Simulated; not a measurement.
# Optical response of a layer of VCl2O (model structure), part 2 of 2

Wanted: the polarisability per area and the absorbance of a VCl2O (model structure) sheet. The structure is a model built here, which may or may not match a known phase.

DFT, PBE+U, plane-wave PAW, default files, scalar-relativistic, independent-particle optical response without local fields.

So far: Starting point; Relaxation.

## 3. Ground state and bands

First the ground state: is it a metal or has it a gap?

This step: DFT, PBE+U, plane-wave PAW, default files, scalar-relativistic, ground state.

The cell differs from the one that the last finished run ended in (c 30.004 → 18.280 Å).

Contents of input.yaml:

```yaml
crystal:
  lattice:
    - [3.7792950543, 0.0, 0.0]
    - [0.0, 3.4977743049, 0.0]
    - [0.0, 0.0, 18.28]
  atoms:
    - { symbol: V, position: [0.0679284362, 0.5000729625, 0.5], spin: 2.0 }
    - { symbol: Cl, position: [-0.0049719142, 7.30284e-05, 0.4101556449] }
    - { symbol: Cl, position: [-0.0049719142, 7.28966e-05, 0.5898443551] }
    - { symbol: O, position: [0.5003633922, 0.5000729625, 0.5] }
magnetization:
  spin_polarized: true
kpoints:
  mp_grid: { grid: [7, 8, 1] }
  band_path:
    path:
      - [0.0, 0.0, 0.0]
      - [-0.5, 0.0, 0.0]
      - [-0.5, -0.5, 0.0]
      - [0.0, -0.5, 0.0]
      - [0.0, 0.0, 0.0]
      - [-0.5, -0.5, 0.0]
    npoints: 12
scf:
  occupations: { method: fermi_dirac, width: 0.05 }
  n_extra_bands: 9
hamiltonian:
  xc: pbe
  pseudopotentials: { kind: paw }
  hubbard: [{ species: V, l: d, u_eff: 3.25 }]
output:
  forces: true
  stress: true
  populations: true
  write_bands: true
  write_density: true
  write_potential: true
  elf: true
  volumetric_format: npy
```

Launch:

```
$ dft run input.yaml --threads 4 --pin off --max-ram 8192MiB --backend cpu --events-out ev --progress --plain --runs-dir out
```

Numbers of over 12 decimals in the logs are rounded to 6 here.

The program printed:

```text
[...]
Crystal: 4 atoms, lattice volume = 241.646 Å³
Basis set: ecut = 420 eV, 4739 PW (Γ), exchange–correlation on 54×48×250 points (8 copies of the dense FFT grid, shifted against one another)
Bands: 26, of which v1, the nominal top of the filled ones, is band 17 counted from 1 (16 counted from 0)
Symmetry: 4 space group operations
[...]
k-points: 20 of 56 (time reversal used)
[...]
Starting moments: Σ|m| = 2 μB on 1 of 4 sites
[...]
SCF iter   1: F=—  HF=-5641.851885 eV  |F-HF|=—  |Δ(HF+E_count)|=         —  Δρ=4.71e-2 (↑4.71e-2 ↓3.37e-2)  dr2=1.37e1  dr2_m=7.97e-1  M=1.000 μB ∫|m|=1.534 μB  β_m=0.30  ethr=3.10e-3  ⟨swp⟩=7.7  Hψ=5814  notcnv=0  defer=13
[...]
SCF iter  16: F=-5640.154810 eV  HF=-5640.154810 eV  |F-HF|=3.30e-10  |Δ(HF+E_count)|=   1.96e-8  Δρ=7.07e-7 (↑7.07e-7 ↓5.44e-7)  dr2=1.00e-9  dr2_m=6.34e-10  M=1.000 μB ∫|m|=1.483 μB  ethr=9.26e-11  ⟨swp⟩=8.0  Hψ=6061  notcnv=0
SCF 1 converged in 16 iterations: F = -5640.154810 eV  dr2 = 1.00e-9
[...]
WARN: The output density's exchange-correlation potential varies sharply where the density is thin. Do not read a vacuum level from v_tot or v_xc, or from such a field of the output density. On a cell that repeats whose density bears no net charge and no dipole along the vacuum's axis use v_es (v_loc + v_h of the components); under efield.dipole_correction with no amplitude use v_es + v_field, which holds any externa [...]
NSCF: frozen V_eff on 61 k-points
SCF converged after 16 iterations
Magnetization: 1.0000 μB (17.0000 up, 16.0000 down)
Absolute magnetization: 1.4825 μB (∫|ρ↑−ρ↓|, with the PAW one-centre terms)
[...]
Per-site moments (μB) at R_I (Å): [(0.767096, 0.674148), (-0.024823, 0.996155), (-0.024823, 0.996155), (-0.136533, 0.674148)]
Free energy (F): -5640.154810 eV
[...]
Internal energy: -5640.154810 eV  (E = F + TS)
E sigma→0 (E₀):  -5640.154810 eV
Fermi energy:    -3.140672 eV
[...]
--- Forces (eV/Å), atoms counted from 1 ---
  atom   1  V     -0.00017710     0.00000000     0.00000000
  atom   2  Cl     0.00019890     0.00000000     0.00062187
  atom   3  Cl     0.00019890     0.00000000    -0.00062187
  atom   4  O     -0.00021571     0.00000000     0.00000000
  max |Σ_I F_I| component: 4.99e-6 eV/Å
--- Stress (GPa, compression-positive) ---
        0.001112       0.000000       0.000000
        0.000000      -0.001767       0.000000
        0.000000       0.000000      -0.001091
  P = ⅓ Tr σ = -0.0006 GPa (-0.006 kbar)
--- Band table (eV; the first three rows and the last of 40) ---
  k-point 0 ↑: bands = [... 13 lower, -5.1475, -4.9784, -4.7511, -4.4132, -1.9640, -1.7276, -0.6342, -0.5204, ... 5 higher]
  k-point 1 ↑: bands = [... 13 lower, -5.1776, -4.6545, -4.6067, -4.5207, -1.9434, -1.7615, -0.6633, -0.6114, ... 5 higher]
  k-point 2 ↑: bands = [... 13 lower, -5.1758, -4.7801, -4.5392, -4.4164, -1.8485, -1.8173, -0.7614, -0.6593, ... 5 higher]
  k-point 19 ↓: bands = [... 13 lower, -5.8103, -5.1940, -4.5013, 0.0688, 0.1254, 0.1297, 0.2912, 1.5834, ... 5 higher]
Occupation matrices written to <dir>
--- Löwdin populations: 4 sites ---
  site symbol       q [e]    m [muB]
     0      V     11.7491     1.2414
     1     Cl      7.3114    -0.0317
     2     Cl      7.3114    -0.0317
     3      O      6.5007    -0.1906
  spilling = 0.003860 (of n_electrons = 33.000000)
```

Run time: 16 s. Hardware: 4 threads of Intel Xeon Platinum 8488C (Sapphire Rapids), shared host; peak memory 0.99 GiB; 59 s of CPU time.

Reading the cycles: dr2 is the Hartree energy of the density residual (eV), the measure of convergence; HF is the Harris–Foulkes estimate of the energy, which meets the free energy F at convergence.

Numbers from this step:

```
free energy            : -5640.1548 eV
Fermi energy           : -3.141 eV
gap by band count      : 2.337 eV
magnetization          : 1.000 μB
absolute magnetization : 1.483 μB
site moments           : 0.7671, -0.02482, -0.02482, -0.1365 μB
electrons              : 33
symmetry operations    : 4
gap on the k-mesh      : 2.337 eV
gap on the path        : 2.337 eV
```

There is a gap, 2.34 eV on the path, so no carriers' term is needed.

Both spins together. Electronic bands along the path, in eV, zero at the Fermi level; v1 is the highest filled band, c1 the lowest empty one:

| point | v4 | v3 | v2 | v1 | c1 | c2 | c3 | c4 |
| --- | --- | --- | --- | --- | --- | --- | --- | --- |
| Γ | -1.65 | -1.61 | -1.46 | -1.27 | 1.18 | 1.41 | 2.07 | 2.27 |
| halfway | -1.89 | -1.71 | -1.33 | -1.26 | 1.86 | 1.90 | 2.57 | 2.63 |
| X | -1.92 | -1.79 | -1.42 | -1.36 | 2.50 | 2.56 | 2.62 | 2.64 |
| halfway | -1.86 | -1.67 | -1.63 | -1.29 | 2.41 | 2.49 | 2.55 | 2.90 |
| S | -2.07 | -1.71 | -1.38 | -1.32 | 2.44 | 2.55 | 2.77 | 3.27 |
| halfway | -1.70 | -1.69 | -1.30 | -1.23 | 1.87 | 1.88 | 2.67 | 2.71 |
| Y | -1.65 | -1.61 | -1.24 | -1.21 | 1.12 | 1.48 | 1.96 | 2.26 |
| halfway | -1.53 | -1.44 | -1.40 | -1.28 | 1.29 | 1.32 | 2.09 | 2.15 |
| Γ | -1.65 | -1.61 | -1.46 | -1.27 | 1.18 | 1.41 | 2.07 | 2.27 |
| halfway | -1.60 | -1.46 | -1.41 | -1.29 | 1.85 | 1.89 | 2.41 | 2.63 |
| S | -2.07 | -1.71 | -1.38 | -1.32 | 2.44 | 2.55 | 2.77 | 3.27 |

Spin density in the ca plane at fractional y = 0.500, with atoms of V and O within 0.2 Å of it.

Ten even steps from '0' (-0.2 e/Å³) to '9' (1.1 e/Å³), each cell a mean:
```
11111111111111111111222221111111111111111111
11111111111111111111111111111111111111111111
11111111111111111111111111111111111111111111
11111111111111111111100111111111111111111111
11111111111111111111100011111111111111111111
11111111111111111111111111111111111111111111
11111111111111111111211211111111111111111111
11111111111111111112467521111111111111111111
11111111111111111112589731111111111111111111
```
Atoms in or near the plane, at fractional coordinates: V at (0.50, 0.07), O at (0.50, 0.50).

Valence density in the ca plane at fractional y = 0.500, with atoms of V and O within 0.2 Å of it. It is the smooth field of the valence electrons, not physical close to the nuclei.

Ten steps, logarithmic in the rise over the least value, from '0' (0 e/Å³) to '9' (13 e/Å³), each cell a mean:
```
00000000000000000001367521000000000000000000
00000000000000000000133210000000000000000000
00000000000000000000245310000000000000000000
00000000000000000001477520000000000000000000
00000000000000000001478620000000000000000000
00000000000000000001366520000000000000000000
00000000000000000001356420000000000000000000
00000000000000000001589731000000000000000000
00000000000000000012699731000000000000000000
```
Atoms in or near the plane, at fractional coordinates: V at (0.50, 0.07), O at (0.50, 0.50).

## 4. Spectrum

The spectrum is a sum over vertical transitions between filled and empty bands at the fixed density, so many empty bands are needed.

This step: DFT, PBE+U, plane-wave PAW, default files, scalar-relativistic, independent-particle optical response without local fields.

input.yaml, the sections that differ from step 3:

```yaml
kpoints:
  mp_grid: { grid: [7, 8, 1] }
scf:
  occupations: { method: gaussian, width: 0.02 }
output:
  optics:
    e_range: [0, 10]
    de: 0.05
    sigma: 0.15
    nscf_kmesh: { grid: [12, 14, 1] }
    bands: { spectra_wanted_up_to: 10 }
# crystal, magnetization, hamiltonian: as in step 3
```

The program printed:

```text
[...]
Crystal: 4 atoms, lattice volume = 241.646 Å³
Basis set: ecut = 420 eV, 4739 PW (Γ)
Bands: 22, of which v1, the nominal top of the filled ones, is band 17 counted from 1 (16 counted from 0)
Symmetry: 4 space group operations
[...]
k-points: 20 of 56 (time reversal used)
[...]
Starting moments: Σ|m| = 2 μB on 1 of 4 sites
[...]
SCF iter   1: F=—  HF=-5641.839910 eV  |F-HF|=—  |Δ(HF+E_count)|=         —  Δρ=4.72e-2 (↑4.72e-2 ↓3.37e-2)  dr2=1.36e1  dr2_m=8.08e-1  M=1.000 μB ∫|m|=1.542 μB  β_m=0.30  ethr=3.10e-3  ⟨swp⟩=8.3  Hψ=4832  notcnv=0
[...]
SCF iter  18: F=-5640.154714 eV  HF=-5640.154714 eV  |F-HF|=9.09e-12  |Δ(HF+E_count)|=  5.46e-12  Δρ=4.40e-8 (↑4.40e-8 ↓2.40e-8)  dr2=4.76e-12  dr2_m=1.61e-12  M=1.000 μB ∫|m|=1.483 μB  ethr=1.00e-12  ⟨swp⟩=10.1  Hψ=3737  notcnv=0
SCF 1 converged in 18 iterations: F = -5640.154714 eV  dr2 = 4.76e-12
[...]
output.optics: what the bands over the 37 summed would add to eps1, eps2 and the energy-loss function is held between a lower and an upper bound (13 Lanczos steps). eps1, eps2 and their loss function (loss_summed_bands) are given on every row as the summed bands alone make them. Along an axis, on a row where the two bounds hold the loss function to about 1 % of the greater of itself and 0.5 % of |1/eps|, its cell (loss_completed) is given, with the completed eps1 and eps2 that it is formed of (a cell that is left empty reads nan in the table and null in the record). The two bounds hold it so along every axis on all 201 rows up to 10.000 eV. [rest of the remark cut]
SCF converged after 18 iterations
Magnetization: 1.0000 μB (17.0000 up, 16.0000 down)
Absolute magnetization: 1.4825 μB (∫|ρ↑−ρ↓|, with the PAW one-centre terms)
[...]
Per-site moments (μB) at R_I (Å): [(0.767071, 0.674148), (-0.024825, 0.996155), (-0.024825, 0.996155), (-0.136507, 0.674148)]
Free energy (F): -5640.154714 eV
[...]
Internal energy: -5640.154714 eV  (E = F + TS)
E sigma→0 (E₀):  -5640.154714 eV
Fermi energy:    -3.184885 eV
[...]
--- Band table (eV; the first three rows and the last of 40) ---
  k-point 0 ↑: bands = [... 13 lower, -5.1474, -4.9784, -4.7511, -4.4132, -1.9638, -1.7274, -0.6346, -0.5204, ... 1 higher]
  k-point 1 ↑: bands = [... 13 lower, -5.1775, -4.6545, -4.6067, -4.5207, -1.9432, -1.7613, -0.6633, -0.6118, ... 1 higher]
  k-point 2 ↑: bands = [... 13 lower, -5.1758, -4.7800, -4.5392, -4.4163, -1.8483, -1.8171, -0.7614, -0.6597, ... 1 higher]
  k-point 19 ↓: bands = [... 13 lower, -5.8103, -5.1940, -4.5013, 0.0689, 0.1255, 0.1298, 0.2913, 1.5834, ... 1 higher]
Occupation matrices written to <dir>
```

Elapsed: 80 s, on 4 threads; peak memory 2.2 GiB; 5.1 min of CPU time.

Read-outs, printed or worked out from the files:

| Item | Value |
| --- | --- |
| absolute magnetization | 1.482 μB |
| static polarisability along x | 2.281 Å |
| onset (0.5 % absorbance, or the direct gap if higher) | 2.522 eV |
| strongest absorbance peak | 4.189 eV |
| peak absorbance | 8.900 % |
| least direct gap on the mesh | 2.337 eV |
| bands summed | 37 |
| spectra valid up to | 13.25 eV |
| program's estimate of the k-sum error in Im epsilon | 0.88 % |
| electrons in the f-sum | 16.87 |

The absorbance of the free sheet has structure finer than the step of the table below, so its rows give means over 0.5 eV, whole bins alone (the curve runs from 0 to 10 eV). Peaks (eV: height): E ∥ x 2.95: 5.27, 4.20: 8.90, 5.50: 8.30, 6.05: 8.48; E ∥ y 4.60: 14.5, 9.50: 4.41.

The absorbance of the free sheet by photon energy; means over each step:

| photon energy (eV) | E ∥ x (%) | E ∥ y (%) |
| --- | --- | --- |
| 1.5 | 0 | 0 |
| 2.0 | 4.0e-4 | 0.0200 |
| 2.5 | 0.709 | 1.21 |
| 3.0 | 4.39 | 1.48 |
| 3.5 | 5.19 | 2.32 |
| 4.0 | 8.69 | 3.43 |
| 4.5 | 7.39 | 11.1 |
| 5.0 | 6.52 | 11.4 |
| 5.5 | 7.68 | 6.72 |
| 6.0 | 8.03 | 6.45 |
| 6.5 | 7.18 | 6.52 |
| 7.0 | 5.07 | 4.76 |
| 7.5 | 3.94 | 3.26 |
| 8.0 | 3.18 | 2.52 |
| 8.5 | 2.91 | 1.38 |
| 9.0 | 2.44 | 1.47 |
| 9.5 | 3.38 | 3.94 |

The Im polarisability per area has structure finer than the step of the table below, so its rows give means over 0.5 eV, whole bins alone (the curve runs from 0 to 10 eV). Peaks (eV: height): E ∥ x 2.95: 2.97, 3.85: 3.95, 5.45: 2.61; E ∥ y 4.55: 5.90.

Table of Im polarisability per area by photon energy; means over each step:

| photon energy (eV) | E ∥ x (Å) | E ∥ y (Å) |
| --- | --- | --- |
| 1.5 | 0 | 0 |
| 2.0 | 2.8e-4 | 0.0142 |
| 2.5 | 0.428 | 0.751 |
| 3.0 | 2.41 | 0.795 |
| 3.5 | 2.45 | 1.06 |
| 4.0 | 3.75 | 1.40 |
| 4.5 | 2.81 | 4.43 |
| 5.0 | 2.19 | 4.08 |
| 5.5 | 2.38 | 2.06 |
| 6.0 | 2.29 | 1.81 |
| 6.5 | 1.88 | 1.69 |
| 7.0 | 1.20 | 1.13 |
| 7.5 | 0.860 | 0.710 |
| 8.0 | 0.646 | 0.510 |
| 8.5 | 0.553 | 0.260 |
| 9.0 | 0.437 | 0.261 |
| 9.5 | 0.578 | 0.678 |

Table of Re polarisability per area by photon energy:

| photon energy (eV) | E ∥ x (Å) | E ∥ y (Å) |
| --- | --- | --- |
| 0.00 | 2.28 | 1.97 |
| 0.25 | 2.29 | 1.97 |
| 0.50 | 2.31 | 1.99 |
| 0.75 | 2.34 | 2.01 |
| 1.00 | 2.39 | 2.05 |
| 1.25 | 2.47 | 2.11 |
| 1.50 | 2.57 | 2.19 |
| 1.75 | 2.71 | 2.30 |
| 2.00 | 2.92 | 2.48 |
| 2.25 | 3.27 | 2.89 |
| 2.50 | 4.03 | 3.02 |
| 2.75 | 4.73 | 2.49 |
| 3.00 | 3.08 | 2.26 |
| 3.25 | 2.88 | 2.72 |
| 3.50 | 3.09 | 3.10 |
| 3.75 | 3.26 | 2.98 |
| 4.00 | 1.73 | 2.92 |
| 4.25 | 0.873 | 4.46 |
| 4.50 | 0.367 | 3.93 |
| 4.75 | 0.549 | 0.729 |
| 5.00 | 0.722 | -0.0578 |
| 5.25 | 0.826 | -1.20 |
| 5.50 | 0.352 | -0.213 |
| 5.75 | 0.305 | -0.231 |
| 6.00 | 0.207 | -0.282 |
| 6.25 | -0.291 | -0.182 |
| 6.50 | -0.420 | -0.193 |
| 6.75 | -0.607 | -0.633 |
| 7.00 | -0.548 | -0.525 |
| 7.25 | -0.357 | -0.419 |
| 7.50 | -0.254 | -0.410 |
| 7.75 | -0.166 | -0.132 |
| 8.00 | -0.0623 | -0.130 |
| 8.25 | 0.0767 | -0.0215 |
| 8.50 | 0.178 | 0.224 |
| 8.75 | 0.244 | 0.397 |
| 9.00 | 0.361 | 0.667 |
| 9.25 | 0.598 | 0.969 |
| 9.50 | 0.786 | 0.784 |
| 9.75 | 0.757 | 0.728 |
| 10.00 | 0.860 | 1.08 |

## 5. Results

* gap on the path: 2.34 eV
* static polarisability along x: 2.28 Å
* onset (0.5 % absorbance, or the direct gap if higher): 2.52 eV
* strongest absorbance peak: 4.19 eV
* peak absorbance: 8.90 %

What this shows: At this level (PBE+U, independent particles) the VCl2O sheet has a static in-plane polarisability of 2.28 Å and absorbs 0.0 % of green light at normal incidence (E ∥ x). In the base run the highest peak of the absorbance is 8.9 % of normally incident light, at 4.19 eV (E ∥ x, up to 10 eV). Excitons and phonon-assisted transitions are missing, and so are local fields. In the base run ε includes the program's bounded estimate of what the bands above those summed add. The magnetic state comes from one start and need not be the lowest. In the base run the cell is 18.3 Å high, and the in-plane polarisability is (ε − 1) times that height over 4π; a run in another cell uses its own height. Besides steps told in other documents, this task had 1 step that ran out of time; those not told in a step above aren't shown.

[Logs are printed without paths, hosts, clocks, repeated set-up lines and the standing remarks that a program may print on its own settings, such as how far it seeks lower states.]

[Hosts, paths, dates, database ids (printed as entryN), source tags and the programs' standing remarks are cut or masked in the printed files.]
